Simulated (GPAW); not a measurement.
# Al K edge of AlHO2 (delta-AlOOH, Pmn2_1): cell size and cost

How large a supercell does the Al K edge of AlHO2 (delta-AlOOH, Pmn2_1) need, and what does it cost? The absorber has 2 O at 1.86 Å, 1 O at 1.88 Å, 2 O at 1.96 Å and 1 O at 2.03 Å (distorted octahedral, site symmetry m).

The runs were made apart and are set side by side; the one with the holes farthest apart serves as the reference. All curves get a further Gaussian of 1.5 eV full width, so that line shapes and meshes matter less.

## Step 1: Cost and result by level

| run | hole distance (Å) | k mesh | core time | raw zero (eV) | zero less the added terms (eV) | r.m.s. from the reference after the best shift (%) |
| --- | --- | --- | --- | --- | --- | --- |
| GPAW LDA, 16 atoms | 5.1 | 5×5×5 | 11 min | 1567.0 | 1553.2 | 8 |
| GPAW LDA, 32 atoms | 6.3 | 3×3×3 | 15 min | 1567.5 | 1553.6 | - |

Times are from shared hosts. The zero: total-energy differences plus the lowest empty eigenvalue of the charged cell, less 13.9 eV, the free-atom term for the hole's spin; LDA puts this hole about 7 eV below PBE, itself good to a few eV.

```tsv
E (eV)	GPAW LDA, 16 atoms	GPAW LDA, 32 atoms
-2.00	0.00	0.00
-1.25	0.00	0.00
-0.50	0.01	0.02
0.25	0.04	0.09
1.00	0.11	0.16
1.75	0.22	0.37
2.50	0.62	1.34
3.25	1.65	2.82
4.00	2.67	3.10
4.75	2.80	2.22
5.50	2.23	1.79
6.25	1.90	1.91
7.00	2.03	1.96
7.75	2.09	1.74
8.50	1.79	1.37
9.25	1.30	0.99
10.00	0.90	0.72
10.75	0.66	0.54
11.50	0.50	0.41
12.25	0.40	0.35
13.00	0.39	0.37
13.75	0.42	0.42
14.50	0.46	0.46
15.25	0.49	0.49
16.00	0.51	0.50
16.75	0.51	0.50
17.50	0.50	0.50
18.25	0.49	0.51
19.00	0.49	0.52
19.75	0.51	0.52
20.50	0.53	0.52
21.25	0.54	0.51
22.00	0.53	0.50
22.75	0.53	0.50
23.50	0.52	0.50
24.25	0.52	0.52
25.00	0.53	0.54
25.75	0.56	0.55
26.50	0.57	0.55
27.25	0.57	0.53
28.00	0.54	0.50
```

## Step 2: Reading

The smallest cell differs from the reference by 8 % r.m.s. after a shift of 0.6 eV at 0.75 of its cost, so it already gives the shape. Its highest intensity below 16 eV lies at 4.5 eV against 3.7 eV. Whether the reference itself is converged wasn't tested.

 Lifetime broadening is put in by hand, and intensities beyond about 20 eV depend on it. Meshes are coarse enough for small ripples in AlHO2 (delta-AlOOH, Pmn2_1) and AlHO2 (delta-AlOOH, Pmn2_1). All cells keep the holes under 6.5 Å apart, so shapes are probably not fully converged. The structures are entries of the Crystallography Open Database, used as given.

Measured cost of this study's runs, whether or not they are used above (GPAW, LDA, AlHO2, cutoff 500 eV), on shared hosts:

| run | atoms | k-mesh | spectrum's k-mesh | empty bands | core hole | hardware | runs | wall time |
| --- | --- | --- | --- | --- | --- | --- | --- | --- |
| SCF | 8 | 9×6×5 | – | – | – | 4 MPI ranks of Arm Neoverse V2 | 1 | 12 s |
| SCF | 32 | 3×3×3 | – | – | – | 4 MPI ranks of Arm Neoverse V2 | 1 | 71 s |
| core-level spectrum | 32 | 3×3×3 | 3×3×3 | 137 | FCH | 4 MPI ranks of Arm Neoverse V2 | 1 | 3.8 min |
| SCF | 8 | 9×6×5 | – | – | – | 2 MPI ranks of Arm Neoverse V1 | 1 | 31 s |
| SCF | 16 | 4×4×4 | – | – | – | 2 MPI ranks of Arm Neoverse V1 | 3 | 77 to 80 s each |
| core-level spectrum | 16 | 4×4×4 | 5×5×5 | 70 | FCH | 2 MPI ranks of Arm Neoverse V1 | 1 | 5.6 min |
| SCF | 16 | 5×5×5 | – | – | – | 2 MPI ranks of Arm Neoverse V1 | 1 | 2.2 min |

[Logs are printed without paths, hosts, clocks, repeated set-up lines and the standing remarks that a program may print on its own settings, such as how far it seeks lower states.]

[Hosts, paths, dates, database ids (printed as entryN), source tags and the programs' standing remarks are cut or masked in the printed files.]
